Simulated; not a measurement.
**Ti2CBr2 (model structure) sheet: optical absorption**

Aim: how much light one layer of Ti2CBr2 (model structure) absorbs, and at which energies. The cell was made here by substitution or stacking, whether or not such a phase is known.

Program: an electronic-structure code. Level of theory: DFT, PBE, plane-wave PAW, default files, scalar-relativistic, independent-particle optical response without local fields. Results are calculated unless marked as measured.

## (1) The structure

The cell holds 5 atoms: 2 Br, 2 Ti and 1 C. Its edges and angles: a = 3.408 Å, b = 3.408 Å, c = 35.498 Å, α = 90.0°, β = 90.0°, γ = 120.0°. All Cl replaced by Br in a single layer of Ti2CCl2. Vacuum lies along c. The height across the vacuum is the one that the program set for its solve, not the one typed.

## (2) Relaxation

The structure was built or cut out here, so it is relaxed before any spectrum is computed.

This step: DFT, PBE, plane-wave PAW, default files, scalar-relativistic, relaxation.

input.yaml reads:

```yaml
crystal:
  lattice:
    - [3.4084205, 0.0, 0.0]
    - [-1.70421025, 2.95177874, 0.0]
    - [0.0, 0.0, 21.54955126]
  atoms:
    - { symbol: Br, position: [0.0, 0.0, 0.36428425] }
    - { symbol: Br, position: [0.66666667, 0.33333333, 0.63571575] }
    - { symbol: Ti, position: [0.0, 0.0, 0.55321044] }
    - { symbol: Ti, position: [0.66666667, 0.33333333, 0.44678956] }
    - { symbol: C, position: [0.33333333, 0.66666667, 0.5] }
  periodic: [true, true, false]
kpoints:
  mp_grid: { grid: [9, 9, 1] }
scf:
  occupations: { method: fermi_dirac, width: 0.05 }
hamiltonian:
  xc: pbe
  pseudopotentials: { kind: paw }
output:
  forces: true
  stress: true
relax:
  f_tol: 0.02
  max_steps: 50
  cell: {}
```

On the command line:

```console
$ dft run input.yaml --threads 4 --pin off --max-ram 8192MiB --backend cpu --events-out ev --progress --plain --runs-dir out
```

Numbers of over 12 decimals in the logs are rounded to 6 here.

Output:

```text
Warning: crystal.periodic: the lattice vector that does not repeat stood 0.000° off the slab's normal, 21.550 Å along it as the deck builds it. The run solves the slab on a vector along the normal, 35.498 Å long, with every atom where it was (on the deck's vector they left 15.70 Å outside them, and the widest stretch free of ions among them is 1.78 Å). A fractional position that the run reports is one of the run's ce [...]
crystal.periodic: the lattice vector that does not repeat stood 0.000° off the slab's normal, 21.550 Å along it as the deck builds it. The run solves the slab on a vector along the normal, 35.498 Å long, with every atom where it was (on the deck's vector they left 15.70 Å outside them, and the widest stretch free of ions among them is 1.78 Å). A fractional position that the run reports is one of the run's cell, which [...]
Engine: dft, x86_64-unknown-linux-gnu
Pseudopotentials: kind: paw
Pseudopotential: Br, paw, valence charge 7, recommended cutoff 420 eV (normal), Br.paw
Pseudopotential: Ti, paw, valence charge 12, recommended cutoff 420 eV (normal), Ti.paw
Pseudopotential: C, paw, valence charge 4, recommended cutoff 420 eV (normal), C.paw
Functional definition: PBE
  parameter kappa = 0.804
  parameter beta = 0.066725
  exchange = pbe_x(kappa = kappa, mu = beta*pi^2/3)
  correlation = pbe_c(beta = beta)
Crystal: 5 atoms, lattice volume = 357.147 Å³
Basis set: ecut = 420 eV, 6995 PW (Γ), exchange–correlation on 48×48×480 points (8 copies of the dense FFT grid, shifted against one another)
Bands: 26, of which v1, the nominal top of the filled ones, is band 21 counted from 1 (20 counted from 0)
Symmetry: 12 space group operations
Space group: P-3m1 (ITA 164), of the structure as read, at distance tolerance 7.1e-5 Å
k-points: 12 of 81
Non-local potential: Br, projectors of the file, l = 0: 2, l = 1: 2, l = 2: 2
Non-local potential: Ti, projectors of the file, l = 0: 3, l = 1: 2, l = 2: 3, l = 3: 1
Non-local potential: C, projectors of the file, l = 0: 2, l = 1: 2, l = 2: 1
PAW form: soft (Blöchl's): semilocal exchange-correlation on the pseudo side does not see the compensation charge
PAW one-centre angular grid: Br, 110 points (default); XC on 64 Gauss nodes
PAW one-centre angular grid: Ti, 590 points (default); XC on 64 Gauss nodes
PAW one-centre angular grid: C, 110 points (default); XC on 64 Gauss nodes
Initial density: superposition of atomic densities (neutral atoms: chi_scale 0, normalization atom), corrected by the library's trained network
Initial wavefunctions: pseudopotential atomic-orbital guess
Functional: x = pbe(κ = 0.804, μ = 0.219515), c = pbe(β = 0.066725)
SCF iter   1: F=—  HF=-10821.910769 eV  |F-HF|=—  |Δ(HF+E_count)|=         —  Δρ=2.27e-3  dr2=1.53e-1  ethr=1.77e-3  ⟨swp⟩=10.0  Hψ=1997  notcnv=0
preconditioner: auto → LDOS  [insulator: Δε(μ)=0.135 eV  Ē_g=7.317 eV  σ=0.050 eV  W_gap=0.53  n_scr=20 (ndim 8)  ℏωp=10.0 eV  f_vac=0.729  D(μ)=1.96/eV (n_scr^D=10)  ε∞_Penn≈2.9  β→1.0]
SCF iter   2: F=—  HF=-10821.925633 eV  |F-HF|=—  |Δ(HF+E_count)|=   1.49e-2  Δρ=3.56e-3  dr2=2.21e-1  ethr=3.64e-4  ⟨swp⟩=3.3  Hψ=744  notcnv=0
SCF iter   3: F=—  HF=-10821.889742 eV  |F-HF|=—  |Δ(HF+E_count)|=   3.59e-2  Δρ=1.12e-3  dr2=2.00e-2  ethr=3.64e-4  ⟨swp⟩=2.2  Hψ=509  notcnv=0
SCF iter   4: F=—  HF=-10821.887019 eV  |F-HF|=—  |Δ(HF+E_count)|=   2.72e-3  Δρ=1.90e-4  dr2=1.97e-4  ethr=4.76e-5  ⟨swp⟩=2.3  Hψ=506  notcnv=0
SCF iter   5: F=—  HF=-10821.887048 eV  |F-HF|=—  |Δ(HF+E_count)|=   2.94e-5  Δρ=8.45e-5  dr2=2.51e-5  ethr=4.70e-7  ⟨swp⟩=3.1  Hψ=700  notcnv=0
SCF iter   6: F=—  HF=-10821.887019 eV  |F-HF|=—  |Δ(HF+E_count)|=   2.91e-5  Δρ=7.14e-5  dr2=2.82e-5  ethr=5.97e-8  ⟨swp⟩=2.8  Hψ=624  notcnv=0
SCF iter   7: F=—  HF=-10821.887015 eV  |F-HF|=—  |Δ(HF+E_count)|=   3.63e-6  Δρ=2.14e-5  dr2=1.33e-6  ethr=5.97e-8  ⟨swp⟩=2.8  Hψ=523  notcnv=0
SCF iter   8: F=-10821.887015 eV  HF=-10821.887015 eV  |F-HF|=1.56e-8  |Δ(HF+E_count)|=   5.06e-7  Δρ=3.81e-6  dr2=6.28e-8  ethr=2.38e-10  ⟨swp⟩=5.8  Hψ=1907  notcnv=0
SCF 1 converged in 8 iterations: F = -10821.887015 eV  dr2 = 6.28e-8
  greatest PAW one-centre occupation: 0.999 electrons in one spin orbital (limit 2), on the Ti atom at site 3 (counted from 0), in its partial waves of l = 0
relax step   1: F+E_penalty+E_count = -10821.88701475 eV  Δ(F+E_penalty+E_count) = +0.000e0 eV  max|allowed force component| = 1.829e0 eV/Å  Δτ_max = 0.0000 Å  P = -6.672 N/m  Ω = 357.147 Å³  fix = [c, alpha, beta]  reactions: c -0.000 N/m  (8 SCF iters, dr2 threshold 1.00e-7 eV, accepted)
Crystal: 5 atoms, lattice volume = 348.768 Å³
Basis set: ecut = 420 eV, 6863 PW (Γ), exchange–correlation on 48×48×480 points (8 copies of the dense FFT grid, shifted against one another)
Initial density: handed on by an earlier stage of this run
Initial wavefunctions: those handed on with the density
iter 1 solved again at ethr=1.16e-3 eV; its pass at ethr=3.10e-3 eV (dr2=4.87e-1 eV) is discarded
SCF iter   1: F=—  HF=-10822.009390 eV  |F-HF|=—  |Δ(HF+E_count)|=         —  Δρ=9.85e-3  dr2=5.05e-1  ethr=1.16e-3  ⟨swp⟩=1.8  Hψ=2868  notcnv=0
preconditioner: auto → LDOS  [insulator: Δε(μ)=0.164 eV  Ē_g=7.496 eV  σ=0.050 eV  W_gap=0.64  n_scr=20 (ndim 8)  ℏωp=10.1 eV  f_vac=0.739  D(μ)=1.44/eV (n_scr^D=8)  ε∞_Penn≈2.8  β→1.0]
SCF iter   2: F=—  HF=-10822.139469 eV  |F-HF|=—  |Δ(HF+E_count)|=   1.30e-1  Δρ=1.47e-2  dr2=1.14e0  ethr=1.16e-3  ⟨swp⟩=3.2  Hψ=712  notcnv=0  recentre
SCF iter   3: F=—  HF=-10821.913567 eV  |F-HF|=—  |Δ(HF+E_count)|=   2.26e-1  Δρ=2.62e-3  dr2=3.84e-2  ethr=1.16e-3  ⟨swp⟩=2.3  Hψ=615  notcnv=0
SCF iter   4: F=—  HF=-10821.906042 eV  |F-HF|=—  |Δ(HF+E_count)|=   7.53e-3  Δρ=3.99e-4  dr2=4.61e-4  ethr=9.14e-5  ⟨swp⟩=3.2  Hψ=697  notcnv=0
SCF iter   5: F=—  HF=-10821.905979 eV  |F-HF|=—  |Δ(HF+E_count)|=   6.27e-5  Δρ=8.06e-5  dr2=1.55e-5  ethr=1.10e-6  ⟨swp⟩=3.5  Hψ=719  notcnv=0
SCF iter   6: F=—  HF=-10821.905997 eV  |F-HF|=—  |Δ(HF+E_count)|=   1.77e-5  Δρ=2.70e-5  dr2=5.43e-6  ethr=3.68e-8  ⟨swp⟩=3.0  Hψ=683  notcnv=0
SCF iter   7: F=-10821.905999 eV  HF=-10821.905999 eV  |F-HF|=1.93e-7  |Δ(HF+E_count)|=   2.03e-6  Δρ=7.12e-6  dr2=2.48e-7  ethr=1.19e-9  ⟨swp⟩=5.5  Hψ=1751  notcnv=0
SCF 2 converged in 7 iterations: F = -10821.905999 eV  dr2 = 2.48e-7
relax step   2: F+E_penalty+E_count = -10821.90599941 eV  Δ(F+E_penalty+E_count) = -1.898e-2 eV  max|allowed force component| = 2.360e0 eV/Å  Δτ_max = 0.1942 Å  P = -0.286 N/m  Ω = 348.768 Å³  energy of the carried Pulay correction = +8.753e-4 eV  fix = [c, alpha, beta]  reactions: c -0.000 N/m  (7 SCF iters, dr2 threshold 5.00e-7 eV, accepted)
Crystal: 5 atoms, lattice volume = 336.046 Å³
Basis set: ecut = 420 eV, 6683 PW (Γ), exchange–correlation on 48×48×480 points (8 copies of the dense FFT grid, shifted against one another)
iter 1 solved again at ethr=1.21e-4 eV; its pass at ethr=3.10e-3 eV (dr2=5.06e-2 eV) is discarded
SCF iter   1: F=—  HF=-10822.159633 eV  |F-HF|=—  |Δ(HF+E_count)|=         —  Δρ=4.68e-3  dr2=5.22e-2  ethr=1.21e-4  ⟨swp⟩=2.3  Hψ=2898  notcnv=0
preconditioner: auto → LDOS  [insulator: Δε(μ)=0.206 eV  Ē_g=7.615 eV  σ=0.050 eV  W_gap=0.77  n_scr=20 (ndim 8)  ℏωp=10.3 eV  f_vac=0.727  D(μ)=0.86/eV (n_scr^D=6)  ε∞_Penn≈2.8  β→1.0]
SCF iter   2: F=—  HF=-10822.164299 eV  |F-HF|=—  |Δ(HF+E_count)|=   4.67e-3  Δρ=2.86e-3  dr2=5.36e-2  ethr=1.21e-4  ⟨swp⟩=2.9  Hψ=653  notcnv=0
SCF iter   3: F=—  HF=-10822.155403 eV  |F-HF|=—  |Δ(HF+E_count)|=   8.90e-3  Δρ=1.34e-3  dr2=2.03e-2  ethr=1.21e-4  ⟨swp⟩=3.4  Hψ=750  notcnv=0  defer=1
SCF iter   4: F=—  HF=-10822.152640 eV  |F-HF|=—  |Δ(HF+E_count)|=   2.76e-3  Δρ=3.84e-4  dr2=5.81e-4  ethr=4.84e-5  ⟨swp⟩=2.5  Hψ=498  notcnv=0  defer=1
SCF iter   5: F=—  HF=-10822.152519 eV  |F-HF|=—  |Δ(HF+E_count)|=   1.20e-4  Δρ=1.35e-4  dr2=6.58e-5  ethr=1.38e-6  ⟨swp⟩=2.8  Hψ=596  notcnv=0  defer=1
SCF iter   6: F=—  HF=-10822.152451 eV  |F-HF|=—  |Δ(HF+E_count)|=   6.82e-5  Δρ=3.58e-5  dr2=2.89e-6  ethr=1.57e-7  ⟨swp⟩=3.8  Hψ=712  notcnv=0  defer=1
SCF iter   7: F=—  HF=-10822.152452 eV  |F-HF|=—  |Δ(HF+E_count)|=   1.32e-6  Δρ=1.99e-5  dr2=2.66e-6  ethr=1.19e-9  ⟨swp⟩=7.9  Hψ=1638  notcnv=0
SCF iter   8: F=-10822.152452 eV  HF=-10822.152452 eV  |F-HF|=5.52e-8  |Δ(HF+E_count)|=   2.07e-7  Δρ=5.69e-6  dr2=1.02e-7  ethr=1.19e-9  ⟨swp⟩=4.0  Hψ=1392  notcnv=0
SCF 3 converged in 8 iterations: F = -10822.152452 eV  dr2 = 1.02e-7
relax step   3: F+E_penalty+E_count = -10822.15245221 eV  Δ(F+E_penalty+E_count) = -2.465e-1 eV  max|allowed force component| = 2.186e-1 eV/Å  Δτ_max = 0.1573 Å  P = +0.231 N/m  Ω = 336.046 Å³  energy of the carried Pulay correction = +2.245e-3 eV  fix = [c, alpha, beta]  reactions: c +0.000 N/m  (8 SCF iters, dr2 threshold 5.00e-7 eV, accepted)
[...]
relax step   4: F+E_penalty+E_count = -10822.16118998 eV  Δ(F+E_penalty+E_count) = -8.738e-3 eV  max|allowed force component| = 2.735e-1 eV/Å  Δτ_max = 0.0712 Å  P = +0.070 N/m  Ω = 339.361 Å³  energy of the carried Pulay correction = +1.883e-3 eV  fix = [c, alpha, beta]  reactions: c +0.000 N/m  (7 SCF iters, dr2 threshold 5.00e-7 eV, accepted)
[...]
relax step   5: F+E_penalty+E_count = -10822.16681435 eV  Δ(F+E_penalty+E_count) = -5.624e-3 eV  max|allowed force component| = 1.371e-2 eV/Å  Δτ_max = 0.0219 Å  P = -0.101 N/m  Ω = 339.152 Å³  energy of the carried Pulay correction = +1.906e-3 eV  fix = [c, alpha, beta]  reactions: c -0.000 N/m  (6 SCF iters, dr2 threshold 5.00e-7 eV, accepted)
[...]
relax step   6: F+E_penalty+E_count = -10822.16687635 eV  Δ(F+E_penalty+E_count) = -6.200e-5 eV  max|allowed force component| = 2.348e-3 eV/Å  Δτ_max = 0.0008 Å  P = -0.012 N/m  Ω = 338.889 Å³  energy of the carried Pulay correction = +1.934e-3 eV  fix = [c, alpha, beta]  reactions: c -0.000 N/m  (5 SCF iters, dr2 threshold 1.01e-8 eV, accepted)
Initial wavefunctions: pseudopotential atomic-orbital guess (no wavefunctions were taken with the density)
iter 1 solved again at ethr=3.92e-8 eV; its pass at ethr=3.10e-3 eV (dr2=1.65e-5 eV) is discarded
SCF iter   1: F=—  HF=-10822.165248 eV  |F-HF|=—  |Δ(HF+E_count)|=         —  Δρ=4.99e-5  dr2=1.40e-6  ethr=3.92e-8  ⟨swp⟩=7.6  Hψ=3765  notcnv=0
preconditioner: auto → LDOS  [insulator: Δε(μ)=0.243 eV  Ē_g=7.594 eV  σ=0.050 eV  W_gap=0.82  n_scr=20 (ndim 8)  ℏωp=10.3 eV  f_vac=0.731  D(μ)=0.87/eV (n_scr^D=6)  ε∞_Penn≈2.8  β→1.0]
SCF iter   2: F=—  HF=-10822.165211 eV  |F-HF|=—  |Δ(HF+E_count)|=   3.66e-5  Δρ=2.72e-5  dr2=3.45e-6  ethr=3.34e-9  ⟨swp⟩=3.0  Hψ=665  notcnv=0
SCF iter   3: F=—  HF=-10822.165211 eV  |F-HF|=—  |Δ(HF+E_count)|=   3.94e-7  Δρ=1.75e-5  dr2=1.75e-6  ethr=3.34e-9  ⟨swp⟩=3.2  Hψ=658  notcnv=0
SCF iter   4: F=—  HF=-10822.165211 eV  |F-HF|=—  |Δ(HF+E_count)|=   2.15e-7  Δρ=6.98e-6  dr2=2.34e-7  ethr=3.34e-9  ⟨swp⟩=2.2  Hψ=430  notcnv=0
SCF iter   5: F=—  HF=-10822.165211 eV  |F-HF|=—  |Δ(HF+E_count)|=   4.20e-8  Δρ=2.09e-6  dr2=2.63e-8  ethr=5.58e-10  ⟨swp⟩=3.0  Hψ=531  notcnv=0
SCF iter   6: F=—  HF=-10822.165211 eV  |F-HF|=—  |Δ(HF+E_count)|=   2.29e-9  Δρ=3.57e-7  dr2=6.78e-10  ethr=6.26e-11  ⟨swp⟩=3.6  Hψ=691  notcnv=0
SCF iter   7: F=-10822.165211 eV  HF=-10822.165211 eV  |F-HF|=1.27e-10  |Δ(HF+E_count)|=  3.33e-10  Δρ=9.50e-8  dr2=1.25e-11  ethr=1.00e-12  ⟨swp⟩=9.6  Hψ=2662  notcnv=0
SCF 7 converged in 7 iterations: F = -10822.165211 eV  dr2 = 1.25e-11
relax step   7: F+E_penalty+E_count = -10822.16521078 eV  Δ(F+E_penalty+E_count) = +1.666e-3 eV  max|allowed force component| = 2.173e-3 eV/Å  Δτ_max = 0.0000 Å  P = -0.026 N/m  Ω = 338.889 Å³  fix = [c, alpha, beta]  reactions: c -0.000 N/m  stress off target by 2.65e-2 N/m on what of the cell is left free  SCF on the basis re-selected at this cell (its energy is not comparable with the rows above)  (7 SCF iters)
basis re-selected at this cell: Δ(F+E_penalty+E_count) = +1.666e-3 eV, ΔP = -0.015 N/m vs the last step (what re-selecting the basis moved, of the pressure what is left beyond the Pulay correction that the steps carried, after the strain that the cell walked since its last selection, with what the two solves' SCF thresholds leave and, on support functions, any second-order correction that the steps lacked; it is no m [...]
SCF converged after 7 iterations
Free energy (F): -10822.165211 eV
Harris-Foulkes:  -10822.165211 eV  (|F-HF|=1.27e-10)
Internal energy: -10822.156393 eV  (E = F + TS)
E sigma→0 (E₀):  -10822.160802 eV
Entropy (-TS):   -0.008818 eV (-1.764 meV/atom)
Fermi energy:    -4.346779 eV
--- Per-component energies (eV) ---
  E_band       = -972.100063
  E_kinetic    = 901.637331
  E_local      = -113794.811855  (includes V_loc(G=0)·N_el)
  E_nonlocal   = 181.450740
  E_hartree    = 56311.391813
  E_xc         = -774.454443
  E_vxc        = -514.064206  (∫ρ·V_xc dr)
  E_paw        = -6686.137357  (= ΣΔE_a)
  E_vpaw       = -369.096047  (= ΣTr[D̂ρ^β])
  E_aug_tail   = 0.000269  (compensation charges beyond the density's cutoff)
  E_ewald      = 53038.767110
  E_smearing   = -0.008818  (= −TS)
  E_closure    = 0.000000  (closes the sum)
  Σ components = -10822.165211   (vs F -10822.165211, Δ=0.00e0)
--- Forces (eV/Å), atoms counted from 1 ---
  atom   1  Br    -0.00000000     0.00000000    -0.00053716
  atom   2  Br     0.00000000    -0.00000000     0.00053716
  atom   3  Ti     0.00000000    -0.00000000    -0.00217291
  atom   4  Ti     0.00000000     0.00000000     0.00217291
  atom   5  C      0.00000000     0.00000000     0.00000000
  max |Σ_I F_I| component: 1.97e-17 eV/Å
--- 2D stress c σ (N/m, compression-positive) ---
       -0.026499      -0.000000       0.000000
        0.000000      -0.026499       0.000000
        0.000000       0.000000      -0.000000
  P = ½ c Tr σ = -0.0265 N/m
--- Relaxed structure (6 steps of the walk, 6 accepted, 1 SCFs on fresh bases) ---
  F+E_penalty+E_count = -10822.16521078 eV   max|allowed force component| = 2.173e-3 eV/Å   (the final SCF, on the basis selected at the relaxed cell)
  cell:  # Å, volume = 338.8895 Å³
    - [3.320160, 0.0, 0]
    - [-1.660080, 2.875343, 0]
    - [0, 0, 35.498454]
  atoms:
    - { symbol: Br, position: [4.810966401440585e-18, -1.295260200910554e-17, 0.221976] }
    - { symbol: Br, position: [0.666667, 0.333333, 0.385080] }
    - { symbol: Ti, position: [4.810966401440582e-18, -1.2952602009105538e-17, 0.333462] }
    - { symbol: Ti, position: [0.666667, 0.333333, 0.273594] }
    - { symbol: C, position: [0.333333, 0.666667, 0.303528] }
```

Elapsed: 13 s, on 4 threads of Intel Xeon Platinum 8375C at 2.90GHz (Ice Lake), shared host; peak memory 0.76 GiB; 47 s of CPU time.

With the open boundary the program solves in a cell lengthened to 35.5 Å along the normal; volumes below are of that cell.

Relaxation path:

| step | energy less that of the first step (eV) | largest force component (eV/Å) | volume (Å³) |
| --- | --- | --- | --- |
| 1 | 0.0000 | 1.8288 | 357.15 |
| 2 | -0.0190 | 2.3596 | 348.77 |
| 3 | -0.2654 | 0.2186 | 336.05 |
| 4 | -0.2742 | 0.2735 | 339.36 |
| 5 | -0.2798 | 0.0137 | 339.15 |
| 6 | -0.2799 | 0.0023 | 338.89 |
| 7* | -0.2782 | 0.0022 | 338.89 |

Relaxation steps marked * repeat the geometry before them on a plane-wave basis chosen anew for their cell, so energy and pressure can jump there.

The run keeps the 12 symmetry operations that it works with, so distortions that break them were not tested.

| cell as run | before | after | change |
| --- | --- | --- | --- |
| a (Å) | 3.408 | 3.320 | -2.6 % |
| b (Å) | 3.408 | 3.320 | -2.6 % |

The atoms that moved most (Å, along periodic axes as changes of fractional coordinates times the final cell, across vacuum about the mean position):

| atom | dx | dy | dz | length |
| --- | --- | --- | --- | --- |
| Ti3 | 0.000 | 0.000 | -0.084 | 0.084 |
| Ti4 | 0.000 | 0.000 | 0.084 | 0.084 |
| Br1 | 0.000 | 0.000 | 0.030 | 0.030 |
| Br2 | 0.000 | 0.000 | -0.030 | 0.030 |

The relaxation ends with a largest force component of 0.0022 eV/Å.

[end of part 1 of 2]

[Logs are printed without paths, hosts, clocks, repeated set-up lines and the standing remarks that a program may print on its own settings, such as how far it seeks lower states.]

[Hosts, paths, dates, database ids (printed as entryN), source tags and the programs' standing remarks are cut or masked in the printed files.]
